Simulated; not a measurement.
## ZrO2 (Cubic zirconia): pressure against volume, fitted and tested on a withheld row

The database entry behind the starting cell differs from later determinations by our own check (about 0.5 % short), so it need not match the best structure at ambient conditions.

System: ZrO2 (Cubic zirconia), 1 Zr and 2 O in the cell, space group Fm-3m. From the study “Grüneisen parameters and expansion of ZrO2 (Cubic zirconia, Fm-3m)”.

Method: DFT LDA, scalar-relativistic, plane waves, PAW. Settings shared by all rows: cutoff 420 eV, 8×8×8 k-mesh, fixed occupations. Imaginary modes appear at V/V0 = 0.97, 0.985, 1, 1.015, 1.03 and 1.05, so too few stable volumes remain for a free-energy fit.

Each row is one run; the cell is scaled evenly and the fractional positions agree within 0.0002.

Computed values, one withheld (times on 8 threads of Arm Neoverse V2, shared host):

| volume (Å³/atom) | pressure (GPa) | time |
| --- | --- | --- |
| 10.264 | 8.80 | 0.35 s |
| 10.423 | 4.23 | 0.29 s |
| 10.74 | ? | 0.8 s |
| 10.899 | -7.54 | 0.35 s |
| 11.111 | -11.95 | 0.31 s |

What pressure should the row at volume = 10.74 Å³/atom hold? Fit a suitable law to the other rows.

**Law.** The bulk modulus is B = −dP/d ln V, and it changes with volume, so the pressure is fitted as a parabola in u = ln(V/10.74). In symbols, P = c0 + c1 u + c2 u², with pressure in GPa.

**Fit.** Least squares on 4 rows gives c0 = -3.91, c1 = -255.368 and c2 = 550.199.

| volume (Å³/atom) | u | computed | fit | computed − fit |
| --- | --- | --- | --- | --- |
| 10.264 | -0.045332 | 8.80 | 8.797 | 0.003 |
| 10.423 | -0.02996 | 4.23 | 4.235 | -0.005 |
| 10.899 | 0.014696 | -7.54 | -7.544 | 0.004 |
| 11.111 | 0.033961 | -11.95 | -11.948 | -0.002 |

At V = 10.74, where u = 0, the slope gives B = −dP/d ln V = 255 GPa. The fit crosses zero pressure at u = -0.0148, V = 10.58 Å³/atom.

**Prediction.** At volume = 10.74 Å³/atom, u = 0, so the law predicts -3.910 GPa. The computed value is -3.92 GPa, 0.010 below the prediction (0.3 % of it). The row lies between fitted rows, so this is an interpolation.

[Hosts, paths, dates, database ids (printed as entryN), source tags and the programs' standing remarks are cut or masked in the printed files.]

[A step with changed settings may run another functional than the one named; its input shows which.]
